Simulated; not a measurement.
# Charge state −1 of S_Se in CdSe (F-43m)

Wanted: the geometry of S_Se at charge −1 in CdSe (F-43m), and the states that it brings. We take a cell of 54 host atoms with 1 Se taken out and 1 S put in.

Program: an electronic-structure code. Level of theory: plane-wave PAW DFT, r2SCAN; relaxation and single points of a defect supercell at fixed charge in a uniform background. Results are calculated unless marked as measured.

## (1) Starting point

The cell holds 54 atoms: 27 Cd, 26 Se and 1 S. Its edges and angles: a = 13.013 Å, b = 13.013 Å, c = 13.013 Å, α = 60.0°, β = 60.0°, γ = 60.0°. It derives from CdSe (space group F-43m). Nearest the centre at fractional (0.417, 0.417, 0.417): S28 at 0.00 Å, Cd27 at 2.66 Å, Cd45 at 2.66 Å, Cd33 at 2.66 Å, Cd29 at 2.66 Å, Se26 at 4.34 Å, Se24 at 4.34 Å, Se22 at 4.34 Å. The cell carries charge −1.

Known beforehand: the electronic dielectric constant, 8.43, and the static one, 12.20, computed on the host (DFPT, PBEsol, on the r2SCAN cell), and a cell off the functional's own equilibrium shifts the ionic part.

The cell's shortest repeat is 13.0 Å.

The total moment is held at 1 μB.

## (2) Geometry, r2SCAN

Each atom starts 0.05 Å or so off its site in a random direction: a symmetric start keeps its symmetry, and would miss off-centre moves and Jahn–Teller distortions. Forces are taken at one point at (¼, ¼, ¼). The cell holds 1 electron more than the neutral one, with a uniform background that keeps it neutral on the whole. The electron count is odd, so at least one spin is unpaired; this run locks the moment at 1 μB.

qm1_M1.relax/input.yaml reads:

```yaml
crystal:
  lattice:
    - [0.0, 9.20141056, 9.20141056]
    - [9.20141056, 0.0, 9.20141056]
    - [9.20141056, 9.20141056, 0.0]
  atoms:
    - { symbol: Cd, position: [0.0, 0.0, 0.0] }
    - { symbol: Se, position: [0.08333333, 0.08333333, 0.08333333] }
    - { symbol: Cd, position: [0.0, 0.0, 0.33333333] }
    - { symbol: Se, position: [0.08333333, 0.08333333, 0.41666667] }
    - { symbol: Cd, position: [0.0, 0.0, 0.66666667] }
    - { symbol: Se, position: [0.08333333, 0.08333333, 0.75] }
    - { symbol: Cd, position: [0.0, 0.33333333, 0.0] }
    - { symbol: Se, position: [0.08333333, 0.41666667, 0.08333333] }
    - { symbol: Cd, position: [0.0, 0.33333333, 0.33333333] }
    - { symbol: Se, position: [0.08333333, 0.41666667, 0.41666667] }
    - { symbol: Cd, position: [0.0, 0.33333333, 0.66666667] }
    - { symbol: Se, position: [0.08333333, 0.41666667, 0.75] }
    - { symbol: Cd, position: [0.0, 0.66666667, 0.0] }
    - { symbol: Se, position: [0.08333333, 0.75, 0.08333333] }
    - { symbol: Cd, position: [0.0, 0.66666667, 0.33333333] }
    - { symbol: Se, position: [0.08333333, 0.75, 0.41666667] }
    - { symbol: Cd, position: [0.0, 0.66666667, 0.66666667] }
    - { symbol: Se, position: [0.08333333, 0.75, 0.75] }
    - { symbol: Cd, position: [0.33333333, 0.0, 0.0] }
    - { symbol: Se, position: [0.41666667, 0.08333333, 0.08333333] }
    - { symbol: Cd, position: [0.33333333, 0.0, 0.33333333] }
    - { symbol: Se, position: [0.41666667, 0.08333333, 0.41666667] }
    - { symbol: Cd, position: [0.33333333, 0.0, 0.66666667] }
    - { symbol: Se, position: [0.41666667, 0.08333333, 0.75] }
    - { symbol: Cd, position: [0.33333333, 0.33333333, 0.0] }
    - { symbol: Se, position: [0.41666667, 0.41666667, 0.08333333] }
    - { symbol: Cd, position: [0.33333333, 0.33333333, 0.33333333] }
    - { symbol: S, position: [0.41666667, 0.41666667, 0.41666667] }
    - { symbol: Cd, position: [0.33333333, 0.33333333, 0.66666667] }
    - { symbol: Se, position: [0.41666667, 0.41666667, 0.75] }
    - { symbol: Cd, position: [0.33333333, 0.66666667, 0.0] }
    - { symbol: Se, position: [0.41666667, 0.75, 0.08333333] }
    - { symbol: Cd, position: [0.33333333, 0.66666667, 0.33333333] }
    - { symbol: Se, position: [0.41666667, 0.75, 0.41666667] }
    - { symbol: Cd, position: [0.33333333, 0.66666667, 0.66666667] }
    - { symbol: Se, position: [0.41666667, 0.75, 0.75] }
    - { symbol: Cd, position: [0.66666667, 0.0, 0.0] }
    - { symbol: Se, position: [0.75, 0.08333333, 0.08333333] }
    - { symbol: Cd, position: [0.66666667, 0.0, 0.33333333] }
    - { symbol: Se, position: [0.75, 0.08333333, 0.41666667] }
    - { symbol: Cd, position: [0.66666667, 0.0, 0.66666667] }
    - { symbol: Se, position: [0.75, 0.08333333, 0.75] }
    - { symbol: Cd, position: [0.66666667, 0.33333333, 0.0] }
    - { symbol: Se, position: [0.75, 0.41666667, 0.08333333] }
    - { symbol: Cd, position: [0.66666667, 0.33333333, 0.33333333] }
    - { symbol: Se, position: [0.75, 0.41666667, 0.41666667] }
    - { symbol: Cd, position: [0.66666667, 0.33333333, 0.66666667] }
    - { symbol: Se, position: [0.75, 0.41666667, 0.75] }
    - { symbol: Cd, position: [0.66666667, 0.66666667, 0.0] }
    - { symbol: Se, position: [0.75, 0.75, 0.08333333] }
    - { symbol: Cd, position: [0.66666667, 0.66666667, 0.33333333] }
    - { symbol: Se, position: [0.75, 0.75, 0.41666667] }
    - { symbol: Cd, position: [0.66666667, 0.66666667, 0.66666667] }
    - { symbol: Se, position: [0.75, 0.75, 0.75] }
  host:
    repeats: [3, 3, 3]
    atoms:
      - { symbol: Cd, position: [0.0, 0.0, 0.0] }
      - { symbol: Se, position: [0.25, 0.25, 0.25] }
total_charge: -1
basis:
  ecutwfc: 500
  xc_grid: 2
hamiltonian:
  xc: r2scan
  pseudopotentials: { kind: paw, paw: { folder: soft_1 } }
kpoints:
  mp_grid: { grid: [1, 1, 1], shift: [0.25, 0.25, 0.25] }
magnetization:
  spin_polarized: true
  initial_magnetization: 1
  spin_locking: { lock_magnetization: hard }
scf:
  occupations: { method: fixed }
  max_iter: 100
output:
  forces: true
  charged_corrections:
    epsilon: 8.43
    static_epsilon: 12.2
    defect_position: [0.416667, 0.416667, 0.416667]
relax:
  f_tol: 0.02
  max_steps: 80
  random_displacement: { amplitude: 0.05, seed: 5052 }
checkpoint:
  write: "../qm1_M1.relax.run"
  compress: false
  write_wavefunctions: true
  write_every: 100000
```

Run with:

```
> dft run input.yaml --threads 32 --pin off --max-ram 56524MiB --backend cuda --events-out ev --progress --plain --runs-dir out --max-vram 78GiB
```

Numbers of over 12 decimals in the logs are rounded to 6 here.

The program printed:

```text
[... repeated set-up lines and file paths are left out, and long positions are rounded to six places ...]
Warning: This run holds its total moment fixed (magnetization.spin_locking.lock_magnetization: hard) and mixes its density by anderson or broyden (scf.mixing.algorithm, typed or taken by auto). [...]
Engine: dft, aarch64-unknown-linux-gnu
Pseudopotentials: kind: paw
Pseudopotential: Cd, paw, valence charge 20, recommended cutoff 500 eV (meta_gga), soft_1/Cd.paw
Pseudopotential: Se, paw, valence charge 16, recommended cutoff 500 eV (meta_gga), soft_1/Se.paw
Pseudopotential: S, paw, valence charge 6, recommended cutoff 500 eV (meta_gga), soft_1/S.paw
Functional definition: r2SCAN
  parameter k0 = 0.174
  parameter k1 = 0.065
  parameter a1 = 4.9479
  exchange = r2scan_x(k0 = k0, k1 = k1, a1 = a1)
  correlation = r2scan_c
[...]
Crystal: 54 atoms, lattice volume = 1558.092 Å³
Basis set: ecut = 500 eV, 39597 PW (Γ), exchange–correlation on 192×192×192 points (8 copies of the dense FFT grid, shifted against one another)
Bands: 579, of which v1, the nominal top of the filled ones, is band 482 counted from 1 (481 counted from 0)
Symmetry: 1 space group operations
k-points: 1
Non-local potential: Cd, projectors of the file, l = 0: 3, l = 1: 2, l = 2: 2, l = 3: 1
Non-local potential: Se, projectors of the file, l = 0: 2, l = 1: 2, l = 2: 3, l = 3: 1
Non-local potential: S, projectors of the file, l = 0: 2, l = 1: 2, l = 2: 1
PAW form: soft (Blöchl's): semilocal exchange-correlation on the pseudo side does not see the compensation charge
PAW frozen core: Cd, regenerated for the run's functional (the file was generated under x = pbe(κ = 0.804, μ = 0.219515), c = pbe(β = 0.066725))
PAW frozen core: Se, regenerated for the run's functional (the file was generated under x = pbe(κ = 0.804, μ = 0.219515), c = pbe(β = 0.066725))
PAW frozen core: S, regenerated for the run's functional (the file was generated under x = pbe(κ = 0.804, μ = 0.219515), c = pbe(β = 0.066725))
PAW one-centre angular grid: Cd, 590 points (default); XC on 160 Gauss nodes
PAW one-centre angular grid: Se, 590 points (default); XC on 160 Gauss nodes
PAW one-centre angular grid: S, 302 points (default); XC on 160 Gauss nodes
Initial density: superposition of atomic densities (chi_scale 0.1, normalization cell, long waves kept (reshape's long-wave potential 0.09 eV rms))
Starting moments: Σ|m| = 1 μB on 54 of 54 sites
Initial wavefunctions: pseudopotential atomic-orbital guess
[...]
Functional: x = r2scan, c = r2scan; τ floored in thin density (d = 2e-4 eV/Å³)
SCF iter   1: F=—  HF=-366619.837254 eV  |F-HF|=—  |Δ(HF+E_count)|=         —  Δρ=2.48e-2 (↑2.48e-2 ↓2.46e-2)  dr2=3.44e1  dr2_τ=2.52e-2  dr2_m=2.52e-2  M=1.000 μB ∫|m|=1.016 μB  β_m=1.20  ethr=3.10e-3  ⟨swp⟩=5.0  Hψ=3216  notcnv=0  defer=190
preconditioner: auto → Resta (q_TF=auto, 2.518 Å⁻¹)  ε∞=3.5  [insulator: Δε(μ)=1.065 eV  Ē_g=13.115 eV  n_scr=410 (ndim 8)  ℏωp=20.8 eV  f_vac=0.174  ε∞_Penn≈3.5]
spin=Collinear: Resta preconditioning applied to the charge; magnetization (m = ρ↑ − ρ↓) channel mixes plain (no charge-response kernel on spin).
SCF iter   2: F=—  HF=-366613.299023 eV  |F-HF|=—  |Δ(HF+E_count)|=    6.54e0  Δρ=1.57e-2 (↑1.54e-2 ↓1.57e-2)  dr2=1.25e1  dr2_τ=1.10e-1  dr2_m=5.33e-4  M=1.000 μB ∫|m|=1.088 μB  β_m=1.20  ethr=3.10e-3  ⟨swp⟩=2.5  Hψ=1520  notcnv=0  defer=178  κ⁻¹=1.0e0(r=1)
[...]
SCF 1 converged in 11 iterations: F = -366610.448495 eV  dr2 = 3.73e-6
[...]
SCF 2 converged in 10 iterations: F = -366610.771931 eV  dr2 = 2.91e-6
[...]
SCF 3 converged in 9 iterations: F = -366611.004301 eV  dr2 = 2.03e-6
[...]
SCF 4 converged in 10 iterations: F = -366611.005936 eV  dr2 = 2.42e-8
[...]
SCF 5 converged in 9 iterations: F = -366611.005802 eV  dr2 = 2.72e-8
[...]
SCF 6 converged in 8 iterations: F = -366611.007384 eV  dr2 = 4.03e-8
[...]
SCF 7 converged in 2 iterations: F = -366611.007384 eV  dr2 = 2.65e-8
[...]
--- Relaxed structure (6 steps of the walk, 5 accepted, 0 SCFs on fresh bases) ---
  F+E_penalty+E_count = -366611.00738358 eV   max|allowed force component| = 8.542e-3 eV/Å
  atoms:
    - { symbol: Cd, position: [-7.021177894666112e-5, 0.000406, 0.000581] }
    - { symbol: Se, position: [0.082742, 0.083726, 0.083580] }
    [... 24 atoms left out ...]
    - { symbol: Cd, position: [0.335558, 0.336525, 0.336383] }
    - { symbol: S, position: [0.415811, 0.416649, 0.416884] }
    - { symbol: Cd, position: [0.335503, 0.336520, 0.659185] }
    - { symbol: Se, position: [0.415507, 0.416478, 0.749108] }
    [... 1 atom left out ...]
    - { symbol: Se, position: [0.415540, 0.749275, 0.085414] }
    - { symbol: Cd, position: [0.335670, 0.658908, 0.336572] }
    - { symbol: Se, position: [0.415491, 0.749050, 0.416493] }
    [... 5 atoms left out ...]
    - { symbol: Se, position: [0.748275, 0.085396, 0.416436] }
    [... 4 atoms left out ...]
    - { symbol: Cd, position: [0.658150, 0.336568, 0.336318] }
    - { symbol: Se, position: [0.748143, 0.416426, 0.416362] }
    [... 8 atoms left out ...]
```

Elapsed: 16 s, on 1 × NVIDIA GB200 with 32 threads of Arm Neoverse V2, shared host; peak memory 4.4 GiB.

The steps of the relaxation:

```
step  energy less that of the first step (eV)  largest force component (eV/Å)
   1                                   0.0000                          0.6409
   2                                  -0.3234                          0.3737
   3                                  -0.5558                          0.0391
   4                                  -0.5574                          0.0339
   5                                  -0.5573                          0.0211
   6                                  -0.5589                          0.0085
```

Relaxation step 5 was tried and not accepted.

The atoms that moved most (Å, from the sites as typed, ahead of the random displacement, the mean shift of all atoms taken out):

```
atom      dx      dy      dz  length
Cd27   0.050   0.049   0.051   0.087
Cd33  -0.049   0.052  -0.049   0.087
Cd45   0.050  -0.050  -0.048   0.085
Cd29  -0.047  -0.048   0.050   0.084
Se46  -0.012  -0.019  -0.018   0.029
Se34  -0.018  -0.012  -0.019   0.028
Se30  -0.017  -0.018  -0.011   0.027
Se40   0.010  -0.017   0.004   0.020
```

The largest force component ends at 0.0085 eV/Å, within the tolerance of 0.02 eV/Å. The energy fell by 0.56 eV, counted from the randomly displaced start.

Neighbours of S28 at the end:

```
atom  distance (Å)
Cd27         2.559
Cd33         2.574
Cd29         2.574
Cd45         2.575
Se22         4.315
Se10         4.315
Se26         4.316
Se24         4.318
Se40         4.318
Se12         4.319
Se46         4.320
Se16         4.320
Se30         4.320
Se34         4.321
Se32         4.321
Se44         4.322
```

## (3) Single point on the relaxed structure

Defect states can disperse in a cell of this size, so the energy is taken again at a 2×2×2 shifted mesh, on the relaxed structure. This run also reports how far each state near the gap is spread, and the spin density at the nuclei.

The sampling is now a 2×2×2 shifted mesh.

qm1_M1.point/input.yaml reads:

```yaml
crystal:
  checkpoint: "../qm1_M1.relax.run"
  host: checkpoint
total_charge: -1
basis:
  ecutwfc: 500
  xc_grid: 2
hamiltonian:
  xc: r2scan
  pseudopotentials: { kind: paw, paw: { folder: soft_1 } }
kpoints:
  mp_grid: { grid: [2, 2, 2], shift: [0.5, 0.5, 0.5] }
magnetization:
  spin_polarized: true
  initial_magnetization: 1
  spin_locking: { lock_magnetization: hard }
scf:
  occupations: { method: fermi_dirac, width: 0.01 }
  max_iter: 100
output:
  forces: true
  eigenvalues: true
  charged_corrections:
    epsilon: 8.43
    static_epsilon: 12.2
    defect_position: [0.416667, 0.416667, 0.416667]
  eigenstates: { localisation: true }
  populations: true
  efg: {}
  band_densities: [{ bands: [v1, v1] }, { bands: [c1, c1] }]
  write_density: true
  write_potential: true
  volumetric_format: npy
  elf: true
checkpoint:
  read: "../qm1_M1.relax.run"
  write: "../qm1_M1.point.run"
  compress: false
  write_wavefunctions: false
  write_every: 100000
```

The program printed:

```text
[...]
crystal.checkpoint: the structure is that of <dir>, a `relax` run, at its step 6: its result, under r2scan at a charge of -1 e; 54 atoms read, 0 with a starting moment; crystal.structure_sha256 for th [...]
Cd: output.efg is read without spin–orbit coupling, which moves field gradients at and beside such atoms by some per cent and up to a factor of two; PAW files take it under magnetization.noncollinear  [...]
[...]
Crystal: 54 atoms, lattice volume = 1558.092 Å³
Basis set: ecut = 500 eV, 39597 PW (Γ), exchange–correlation on 192×192×192 points (8 copies of the dense FFT grid, shifted against one another)
Bands: 579, of which v1, the nominal top of the filled ones, is band 482 counted from 1 (481 counted from 0)
[...]
k-points: 4 of 8 (time reversal used)
[...]
SCF 1 converged in 10 iterations: F = -366612.601115 eV  dr2 = 5.20e-8
[...]
SCF converged after 10 iterations
[...]
--- Löwdin populations: 54 sites ---
[...]
spilling = 0.005029 (of n_electrons = 963.000000)
--- Band densities, each state counted as filled ---
[...]
```

Run time: 20 s. Hardware: 1 × NVIDIA GB200 with 32 threads; peak memory 5.2 GiB; 4.5 min of CPU time.

Under r2SCAN at a 2×2×2 shifted mesh the largest force component on this structure is 0.03 eV/Å.

States next to the filling edge at the first k-point, on the run's own zero (eigenstates.tsv). The participation number counts the atoms that a state is spread over, of 54; bands count from 0.

```
spin  band  energy (eV)  occupation  participation  largest share on  share
down   475        6.017        1.00           32.9               Se2   0.05
down   476        6.033        1.00           34.0              Se16   0.04
down   477        6.198        1.00           38.3               Se2   0.04
down   478        6.198        1.00           38.3              Se24   0.04
down   479        6.527        1.00           37.5              Se14   0.03
down   480        6.527        1.00           37.4              Se38   0.03
down   481        8.150        0.00           53.4              Cd33   0.02
down   482        9.282        0.00           52.3              Cd33   0.03
down   483        9.435        0.00           51.3               Cd5   0.03
down   484        9.659        0.00           36.1              Cd27   0.09
down   485        9.692        0.00           45.1              Cd45   0.04
  up   476        6.019        1.00           34.0              Se16   0.04
  up   477        6.183        1.00           38.3               Se2   0.04
  up   478        6.184        1.00           38.3              Se24   0.04
  up   479        6.513        1.00           37.4              Se14   0.03
  up   480        6.513        1.00           37.4              Se38   0.03
  up   481        8.118        1.00           53.4              Cd33   0.02
  up   482        9.253        0.00           52.2              Cd33   0.03
  up   483        9.409        0.00           51.2               Cd5   0.03
  up   484        9.626        0.00           36.0              Cd27   0.09
  up   485        9.660        0.00           44.7              Cd45   0.04
  up   486        9.660        0.00           44.8              Cd29   0.04
```

The atoms' spheres hold 0.51 of the 1 μB, none over 0.02 μB.

Contact couplings A = (2/3) μ0 ge μB gN μN ρs / (2S h), for each element's most abundant magnetic isotope:

```
atom  isotope  distance from the centre (Å)  contact spin density (e/Å³)  A (MHz)
Cd27    111Cd                          2.57                         2.34   -330.0
Cd33    111Cd                          2.57                         2.25   -317.7
Cd45    111Cd                          2.57                         2.25   -317.4
Cd29    111Cd                          2.58                         2.25   -317.2
Cd21    111Cd                          6.68                         2.16   -304.2
Cd25    111Cd                          6.67                         2.16   -304.1
 Cd9    111Cd                          6.68                         2.16   -304.1
Cd19    111Cd                          6.69                         2.10   -296.1
 Cd3    111Cd                          6.68                         2.10   -296.0
 Cd7    111Cd                          6.68                         2.10   -296.0
```

From the caveats of place-levels on the r2SCAN run of this state at a 2×2×2 shifted mesh, each cut to its opening words:

- charge −1 (1 μB): it parts from the run at its places by a charge that spreads by about 4.2 Å along one vector (1.8 Å or more is wide), by its potential at epsilon 8.43, taken [...]
- charge −1 (1 μB): a band-filling correction moves a carrier to the host's band edge, which changes its energy by -1.168 eV
- charge −1 (1 μB): its moments are held at its close (magnetization.spin_locking), by a field of 0.372 eV a Bohr magneton, and its energy and levels are of the state that this [...]
- charge −1 (1 μB): flagged: stability check not made

## (4) Summary of results

```yaml
charge: −1
total_moment: 1.00 μB, locked in the input
energy_gained_in_the_first_finished_relaxation_of_this_state_as_set_up: 0.56 eV, from the randomly displaced start
largest_displacement_from_the_ideal_sites: 0.09 Å
neighbours_of_s28: Cd 2.56, Cd 2.57, Cd 2.57, Cd 2.57, Se 4.32, Se 4.32, Se 4.32, Se 4.32, Se 4.32, Se 4.32, Se 4.32, Se 4.32, Se 4.32, Se 4.32 Å
move_of_s28_off_its_site: 0.01 Å
states_at_the_filling_edge: highest filled above lowest empty
```

At charge −1 the cell relaxes by 0.56 eV from its start (a figure that depends in part on that start) in its first finished relaxation; after the last one (r2SCAN) atoms stand up to 0.09 Å from the ideal sites. place-levels (r2SCAN) holds charge −1 at 1 μB, and puts (0/−1) at 1.04 eV (with band filling) above the valence top, with a gap of 1.03 eV. The energy fell by 0.559 eV from the randomly displaced start; against the sites as typed, Cd27 ends farthest off, by 0.09 Å, once the mean shift is taken out. Against a neutral run at the same places, place-levels reads the difference in charge as wide (4.24 Å where it is widest against the cell, wide from 1.84 Å); the carrier so read can be that of either run. Under r2SCAN at a 2×2×2 shifted mesh, the highest filled level lies above the lowest empty one, over k-points or spin channels, under a smearing of 0.01 eV. Under r2SCAN at a 2×2×2 shifted mesh, the place-levels run that reads this state adds a band-filling term of -1.17 eV, which it does where it finds carriers beyond a band edge of the host. Under r2SCAN the spin or a carrier reads as spread out; as far as it is, those hyperfine couplings shrink as the cell grows and aren't those of a centre alone. Keep in mind: r2SCAN makes the gap too small and tends to spread out bound carriers; spin–orbit coupling, which can matter with heavy atoms, is left out.

[Logs are printed without paths, hosts, clocks, repeated set-up lines and the standing remarks that a program may print on its own settings, such as how far it seeks lower states.]

[Hosts, paths, dates, database ids (printed as entryN), source tags and the programs' standing remarks are cut or masked in the printed files.]

[A defect's name tells the site on which it was built; relaxed atoms can leave that site.]

[For some hosts the program warned that the k-mesh of the response run may be too coarse for force constants and the static dielectric constant; such warnings are not shown here.]
